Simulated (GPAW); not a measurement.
# Near-edge structure at the Ti K edge of Ti on a S site (antisite) in TiS

Aim: near-edge spectra at the defect, next to it and farther off in Ti on a S site (antisite) in TiS.

Calculated with GPAW 26.7.0; X-ray absorption from dipole matrix elements to empty bands, plane-wave PAW LDA.

## (1) Set-up

The cell holds 16 atoms: 9 Ti and 7 S. Its edges and angles: a = 6.434 Å, b = 6.534 Å, c = 6.534 Å, α = 60.0°, β = 90.0°, γ = 90.0°. It derives from TiS. Ti on a S site (antisite), neutral, in a 16-site supercell of TiS.

Coordinates:

```xyz
16
Lattice="0.0000 0.0000 -6.4341 -3.2672 -5.6589 0.0000 -6.5343 0.0000 0.0000" Properties=species:S:1:pos:R:3 pbc="T T T"
Ti   -8.1756   -4.6774   -0.0236
Ti   -4.8745   -4.7012   -6.4217
Ti   -8.1633   -4.7183   -3.1900
Ti   -6.5700   -1.8848   -6.4131
Ti   -4.9246   -4.7552   -3.2429
Ti   -3.2672   -1.8863    0.0000
Ti   -6.5471   -1.8655   -3.2195
Ti   -3.2672   -1.8863   -3.2171
Ti   -9.7611   -5.6569   -4.8653
S    -3.2672    0.0000   -4.8256
S     0.0000    0.0000   -1.6085
S    -1.6336   -2.8295   -4.8256
S    -3.2672    0.0000   -1.6085
S    -4.9008   -2.8295   -4.8256
S    -1.6336   -2.8295   -1.6085
S    -4.9008   -2.8295   -1.6085
```

## (2) Relaxation

The cell was built by hand, so its atoms are relaxed first: near-edge features follow bond lengths closely.

The input, relax.py:

```python
import numpy as np
from ase import Atoms
from ase.parallel import parprint, paropen
from gpaw import GPAW, PW, FermiDirac, Mixer, MixerDif, setup_paths
from ase.optimize import BFGS

atoms = Atoms('Ti9S7',
    cell=[[0, 0, -6.43412422],
     [-3.26717078, -5.65890579, 0],
     [-6.53434156, 0, 0]],
    scaled_positions=[[0.0036662, 0.82655, 0.837899],
     [0.9980632, 0.8307581, 0.3306067],
     [0.4957964, 0.8337898, 0.8323943],
     [0.99674, 0.333076, 0.8389139],
     [0.5040217, 0.8403092, 0.3334885],
     [0, 0.3333333, 0.3333333],
     [0.5003725, 0.3296494, 0.8371349],
     [0.5, 0.3333333, 0.3333333],
     [0.7561682, 0.9996442, 0.993993],
     [0.75, 0, 0.5],
     [0.25, 0, 0],
     [0.75, 0.5, 0],
     [0.25, 0, 0.5],
     [0.75, 0.5, 0.5],
     [0.25, 0.5, 0],
     [0.25, 0.5, 0.5]],
    pbc=True)
atoms.calc = GPAW(legacy_gpaw=True, mode=PW(400, force_complex_dtype=True), xc='LDA', setups={},
    kpts={'size': (3, 3, 3), 'gamma': True}, occupations=FermiDirac(0.08),
    charge=0, mixer=Mixer(0.1, 5, 50), maxiter=150,
    convergence={'density': 0.0001, 'eigenstates': 1e-6}, txt='relax.txt')
steps = []
opt = BFGS(atoms, logfile='-')
opt.attach(lambda: steps.append([atoms.get_potential_energy(), float(np.linalg.norm(atoms.get_forces(), axis=1).max())]))
done = opt.run(fmax=0.06, steps=35)
out = dict(done=bool(done), steps=steps, frac=atoms.get_scaled_positions().tolist())
import json
with paropen('out.json', 'w') as f:
    json.dump(out, f)
```

On the command line:

```
> OMP_NUM_THREADS=1 mpirun -n 4 gpaw python relax.py
```

Numbers of over 12 decimals in the logs are rounded to 6 here.

Output:

```text
Input parameters:
  convergence: {density: 0.0001,
                eigenstates: 1e-06}
  kpts: {gamma: True,
         size: (3, 3, 3)}
  maxiter: 150
  mixer: {backend: pulay,
          beta: 0.1,
          method: separate,
          nmaxold: 5,
          weight: 50}
  mode: {ecut: 400.0,
         force_complex_dtype: True,
         name: pw}
  occupations: {fixmagmom: False,
                name: fermi-dirac,
[...]
14 S     0.00835    0.01029   -0.00122
 15 S     0.00752   -0.00463   -0.00317
Step     Time          Energy          fmax
BFGS:    0 23:02:54     -119.478027        1.251553
BFGS:    1 23:03:35     -119.571655        1.016010
BFGS:    2 23:04:22     -119.778055        0.332173
BFGS:    3 23:04:46     -119.783141        0.369026
[...]
BFGS:   21 23:16:04     -120.461210        0.095988
BFGS:   22 23:16:32     -120.463020        0.049553
[key lines of the parts left out:]
Converged after 8 iterations.
Dipole moment: (-3.747779, -8.501770, 5.425278) |e|*Ang
Free energy:   -120.463020
Fermi level: 10.01169
```

Run time: 15 min. Hardware: 4 MPI ranks of Arm Neoverse V1, shared host; peak memory 0.34 GiB.

In 22 steps the energy fell by 1035 meV (energies extrapolated to zero smearing) and the largest force to 0.050 eV/Å. Atom 9 (Ti; the text counts from 1, the script from 0) is among those that moved most, by 0.77 Å.

## (3) The field without a hole

A plain self-consistent run shows whether there is a gap, which decides the set-up of the core-hole run.

The input, scf.py:

```python
import numpy as np
from ase import Atoms
from ase.parallel import parprint, paropen
from gpaw import GPAW, PW, FermiDirac, Mixer, MixerDif, setup_paths
from gpaw.test import gen
setup_paths.insert(0, '.')
gen('Ti', name='nch1s', xcname='LDA', corehole=(1, 0, 0), write_xml=True)
from gpaw.mpi import world
world.barrier()

atoms = Atoms('Ti9S7',
    cell=[[0, 0, -6.43412422],
     [-3.26717078, -5.65890579, 0],
     [-6.53434156, 0, 0]],
    scaled_positions=[[0.0153142, 0.8106828, 0.8375044],
     [0.9989363, 0.8316082, 0.3352501],
     [0.4854748, 0.8107617, 0.8371162],
     [0.0151337, 0.3493831, 0.8397454],
     [0.5015825, 0.8316509, 0.3357527],
     [0.9973986, 0.3234542, 0.3536722],
     [0.4855004, 0.3493213, 0.83971],
     [0.5031764, 0.3233697, 0.3536512],
     [0.7501439, 0.0696412, 0.8584344],
     [0.7505435, 0.9902869, 0.5072613],
     [0.2505587, 0.9969912, 0.004481],
     [0.7503062, 0.4933597, 0.0141555],
     [0.2499227, 0.9925691, 0.5021592],
     [0.7503342, 0.5013031, 0.5093765],
     [0.2503397, 0.482443, 0.0351976],
     [0.2502603, 0.5039812, 0.5039318]],
    pbc=True)
atoms.calc = calc = GPAW(legacy_gpaw=True, mode=PW(400, force_complex_dtype=True), xc='LDA', setups={8: 'nch1s'},
    kpts={'size': (3, 4, 4), 'gamma': True}, occupations=FermiDirac(0.05),
    charge=0, mixer=Mixer(0.1, 5, 50), maxiter=150,
    convergence={'density': 0.0001, 'eigenstates': 1e-6}, txt='scf.txt')
energy = atoms.get_potential_energy() + calc.get_reference_energy()
ef = calc.get_fermi_level()
out = dict(energy=energy, fermi=ef, forces=atoms.get_forces().tolist())
parprint(f'all-electron energy {energy:.4f} eV, Fermi level {ef:.4f} eV')
ev = np.array([[calc.get_eigenvalues(k, s) for k in range(len(calc.get_ibz_k_points()))] for s in range(calc.get_number_of_spins())])
out['homo'], out['lumo'], out['counts'] = ev[ev < ef].max(), ev[ev > ef].min(), sorted(set((ev < ef).sum((0, 2)).tolist()))
out['filled'] = (ev[:, 0] < ef).sum(1).tolist()
import json
with paropen('out.json', 'w') as f:
    json.dump(out, f)
```

On the command line:

```
> OMP_NUM_THREADS=1 mpirun -n 4 gpaw python scf.py
```

Output:

```text
Input parameters:
  convergence: {density: 0.0001,
                eigenstates: 1e-06}
  kpts: {gamma: True,
         size: (3, 4, 4)}
  maxiter: 150
  mixer: {backend: pulay,
          beta: 0.1,
          method: separate,
          nmaxold: 5,
          weight: 50}
  mode: {ecut: 400.0,
         force_complex_dtype: True,
         name: pw}
  occupations: {fixmagmom: False,
                name: fermi-dirac,
                width: 0.05}
  setups: {8: nch1s}

Initialize ...

[... PAW data sets ...]

Reference energy: -284337.629132  # eV

Spin-paired calculation

[... convergence settings ...]
Symmetries present (total): 1
  [... symmetry matrices ...]

48 k-points: 3 x 4 x 4 Monkhorst-Pack grid + [0.000000,1/8,1/8]
26 k-points in the irreducible part of the Brillouin zone
       k-points in crystal coordinates                weights
   0:     0.00000000    0.00000000    0.00000000          1/48
   1:     0.00000000    0.00000000    0.25000000          2/48
   2:     0.00000000    0.00000000    0.50000000          1/48
   3:     0.00000000    0.25000000   -0.25000000          2/48
   4:     0.00000000    0.25000000    0.00000000          2/48
   5:     0.00000000    0.25000000    0.25000000          2/48
   6:     0.00000000    0.25000000    0.50000000          2/48
   7:     0.00000000    0.50000000    0.00000000          1/48
   8:     0.00000000    0.50000000    0.25000000          2/48
   9:     0.00000000    0.50000000    0.50000000          1/48
          ...
  25:     0.33333333    0.50000000    0.50000000          2/48

Wave functions: Plane wave expansion
  Cutoff energy: 400.000 eV
  Number of coefficients (min, max): 4304, 4347
  Pulay-stress correction: 0.000000 eV/Ang^3 (de/decut=0.000000)
  Using FFTW library
  Wavefunction extrapolation:
    Improved wavefunction reuse through dual PAW basis

Occupation numbers: Fermi-Dirac:
  width: 0.0500  # eV

Eigensolver
   Davidson(niter=2)

Densities:
  Coarse grid: 30*32*32 grid
  Fine grid: 60*64*64 grid
  Total Charge: 0.000000

Density mixing:
  Method: separate
  Backend: pulay
  Linear mixing parameter: 0.1
  old densities: 5
  Width of damping distribution: 1.1
  Damping of long wavelength oscillations: 50

[... Hamiltonian set-up ...]
Number of atoms: 16
Number of atomic orbitals: 145
Number of bands in calculation: 94
Number of valence electrons: 150
Bands to converge: occupied

... initialized

Initializing position-dependent things.

Density initialized from atomic densities
Creating initial wave functions:
  94 bands from LCAO basis set

             Ti

        Ti       S       S

           S Ti    S  Ti
        Ti      Ti
                Ti       S

           S          Ti

                Ti

Atomic positions and initial magnetic moments

Positions:
   0 Ti    -8.121179   -4.587578   -0.098533    ( 0.0000,  0.0000,  0.0000)
   1 Ti    -4.907645   -4.705992   -6.427280    ( 0.0000,  0.0000,  0.0000)
   2 Ti    -8.118900   -4.588024   -3.123605    ( 0.0000,  0.0000,  0.0000)
   3 Ti    -6.628678   -1.977126   -0.097372    ( 0.0000,  0.0000,  0.0000)
   4 Ti    -4.911068   -4.706234   -3.227244    ( 0.0000,  0.0000,  0.0000)
   5 Ti    -3.367795   -1.830397   -6.417386    ( 0.0000,  0.0000,  0.0000)
   6 Ti    -6.628244   -1.976776   -3.123770    ( 0.0000,  0.0000,  0.0000)
[...]
13 S     -4.966283   -2.836827   -4.827743    ( 0.0000,  0.0000,  0.0000)
  14 S     -1.806217   -2.730099   -1.610717    ( 0.0000,  0.0000,  0.0000)
  15 S     -4.939455   -2.851982   -1.610206    ( 0.0000,  0.0000,  0.0000)

Unit cell:
           periodic     x           y           z      points  spacing
  1. axis:    yes    0.000000    0.000000   -6.434124    30     0.2145
  2. axis:    yes   -3.267171   -5.658906    0.000000    32     0.1768
  3. axis:    yes   -6.534342    0.000000    0.000000    32     0.1768

  Lengths:   6.434124   6.534342   6.534342
  Angles:   60.000000  90.000000  90.000000

Effective grid spacing dv^(1/3) = 0.1978

iter:   1  -122.238658
iter:   2  -120.910343   -0.44  -1.34
iter:   3  -120.667133   -1.39  -1.47
iter:   4  -120.944637   -0.84  -1.51
iter:   5  -120.707894   -1.68  -1.87
iter:   6  -121.632363   -1.17  -1.96
iter:   7  -120.336868   -0.78  -1.79
iter:   8  -120.386576   -1.58  -2.38
iter:   9  -120.373835c  -2.60  -2.45
iter:  10  -120.404617c  -1.95  -2.54
iter:  11  -120.363909c  -2.62  -2.58
iter:  12  -120.370078c  -2.77  -3.15
iter:  13  -120.366389c  -3.99  -2.92
iter:  14  -120.365169c  -3.21  -3.03
iter:  15  -120.365093c  -4.00  -3.32
iter:  16  -120.366366c  -3.81  -3.36
iter:  17  -120.364799c  -3.50  -3.20
iter:  18  -120.364723c  -4.55  -3.69
iter:  19  -120.364638c  -5.18  -3.77
iter:  20  -120.364673c  -5.18  -4.19c
iter:  21  -120.364642c  -5.58  -4.17c
iter:  22  -120.364644c  -6.76c -4.35c

Converged after 22 iterations.

Dipole moment: (-3.763134, -8.505695, 5.425647) |e|*Ang

Energy contributions relative to reference atoms: (reference = -284337.629132)

Kinetic:        +95.373065
Potential:      -82.128357
External:        +0.000000
XC:            -133.822195
Entropy (-ST):   -0.068162
Local:           +0.246923
SIC:             +0.000000
--------------------------
Free energy:   -120.398725
Extrapolated:  -120.364644

Showing only first 2 kpts
 Kpt  Band  Eigenvalues  Occupancy
  0    73      9.96817    1.33213
  0    74     10.04561    0.59545
  0    75     10.10996    0.20953
  0    76     10.52662    0.00006

  1    73      9.78700    1.97359
  1    74      9.92695    1.63956
  1    75     10.34868    0.00197
  1    76     10.42959    0.00039

Fermi level: 10.00270

No gap
No difference between direct/indirect transitions

Forces in eV/Ang:
  0 Ti   -0.02080   -0.01425   -0.00218
  1 Ti   -0.02614   -0.00986   -0.03476
  2 Ti   -0.02309   -0.00588    0.02121
  3 Ti    0.02451   -0.01435    0.01287
  4 Ti   -0.00518   -0.00624    0.02910
  5 Ti    0.01969   -0.00225   -0.00737
  6 Ti    0.01952   -0.03114   -0.00695
[...]
13 S     0.02260    0.01559    0.00566
 14 S     0.01095    0.00591   -0.00127
 15 S     0.00735   -0.02058   -0.00404
Scalar-relativistic atomic LDA calculation for Ti (Titanium, Z=22)
Core hole in 1s state (1s occupation: 2.0)
600 radial gridpoints.
|------------------------------------------------|
|------------------------------------------------|
[... the atom generator's iteration count ...]

Energy contributions:
-------------------------
Kinetic:     +858.169401
XC:           -40.035523
Potential:  -1669.760805
-------------------------
Total:       -851.626927

state      eigenvalue         ekin         rmax
-----------------------------------------------
1s^2.0 :  -178.412898   235.142209        0.046
2s^2.0 :   -19.674824    40.676506        0.270
2p^6.0 :   -16.315972    39.591103        0.219
3s^2.0 :    -2.287902     8.427789        0.869
3p^6.0 :    -1.425558     7.161594        0.900
3d^2.0 :    -0.164024     3.704740        0.977
4s^2.0 :    -0.168799     0.875365        2.882
4p^0.0 :    -0.056429     0.465286        3.811
-----------------------------------------------
(units: Bohr and Hartree)

Generating PAW setup
Kinetic energy of the core from tauc = 793.509929
Cutoffs:
rc(s)=2.400
rc(p)=2.000
rc(d)=2.000
rc(vbar)=1.800
rc(comp)=2.300
rc(nct)=2.400

Kinetic energy of the core states: 789.184048
Charge: 0.0
Core electrons: 10.0
Valence electrons: 12.0
Pseudo-core charge: 0.000001
Shape function alpha=1.890
Pseudo-electron charge 6.382666
state    eigenvalue         norm
--------------------------------
3s(2) :    -2.287902     0.302066
4s(2) :    -0.168799     0.990650
3p(6) :    -1.425558     0.436626
4p(0) :    -0.056429     0.981035
3d(2) :    -0.164024     0.588737
*d    :     0.835976
--------------------------------

Diagonalizing with gridspacing h=0.050

state   all-electron     PAW
-------------------------------
3s:      -2.287902    -2.288205
3p:      -1.425558    -1.426242
3d:      -0.164024    -0.164519
*f:                    0.065395
-------------------------------
all-electron energy -284457.9938 eV, Fermi level 10.0027 eV
```

Elapsed: 2.4 min, on 4 MPI ranks; peak memory 0.36 GiB.

The mesh shows no gap, so the system is treated as a metal and the core electron is put at the Fermi level (neutral cell).

## (4) Cell without a hole, the energy reference

The photon energy needs a difference of total energies, so the cell and mesh of the coming hole run are first run without a hole.

Changes to scf.py since step 3:

```diff
@@ -32,3 +32,3 @@
 atoms.calc = calc = GPAW(legacy_gpaw=True, mode=PW(400, force_complex_dtype=True), xc='LDA', setups={8: 'nch1s'},
-    kpts={'size': (3, 4, 4), 'gamma': True}, occupations=FermiDirac(0.05),
+    kpts={'size': (2, 3, 3), 'gamma': True}, occupations=FermiDirac(0.1),
     charge=0, mixer=Mixer(0.1, 5, 50), maxiter=150,
```

Output:

```text
Input parameters:
  convergence: {density: 0.0001,
                eigenstates: 1e-06}
  kpts: {gamma: True,
         size: (2, 3, 3)}
  maxiter: 150
  mixer: {backend: pulay,
          beta: 0.1,
          method: separate,
          nmaxold: 5,
          weight: 50}
  mode: {ecut: 400.0,
         force_complex_dtype: True,
         name: pw}
  occupations: {fixmagmom: False,
                name: fermi-dirac,
[...]
4s(2) :    -0.168799     0.990650
3p(6) :    -1.425558     0.436626
4p(0) :    -0.056429     0.981035
3d(2) :    -0.164024     0.588737
*d    :     0.835976
--------------------------------

Diagonalizing with gridspacing h=0.050

state   all-electron     PAW
-------------------------------
3s:      -2.287902    -2.288205
3p:      -1.425558    -1.426242
3d:      -0.164024    -0.164519
*f:                    0.065395
-------------------------------
all-electron energy -284458.0063 eV, Fermi level 10.0166 eV
[key lines of the parts left out:]
Converged after 22 iterations.
Dipole moment: (-3.732968, -8.498846, 5.438189) |e|*Ang
Free energy:   -120.520987
Fermi level: 10.01655
```

Elapsed: 60 s, on 4 MPI ranks; peak memory 0.27 GiB; 4 min of CPU time.

Reference energy: -284458.006 eV with the cores included.

(Continued in part 2 of 3.)

[Banner, clock and machine lines of the logs are left out without a mark of their own.]

[Logs are printed without paths, hosts, clocks, repeated set-up lines and the standing remarks that a program may print on its own settings, such as how far it seeks lower states.]

[Hosts, paths, dates, database ids (printed as entryN), source tags and the programs' standing remarks are cut or masked in the printed files.]

[Lists of maxima count a maximum above −3 eV only where it reaches 4 % of the highest in the window and stands out from its surroundings by 2 % of it (1.5 % where it reaches 55 %); shoulders and weaker maxima are passed over, and of the rest the first, up to two pre-edge ones and the few strongest are named.]
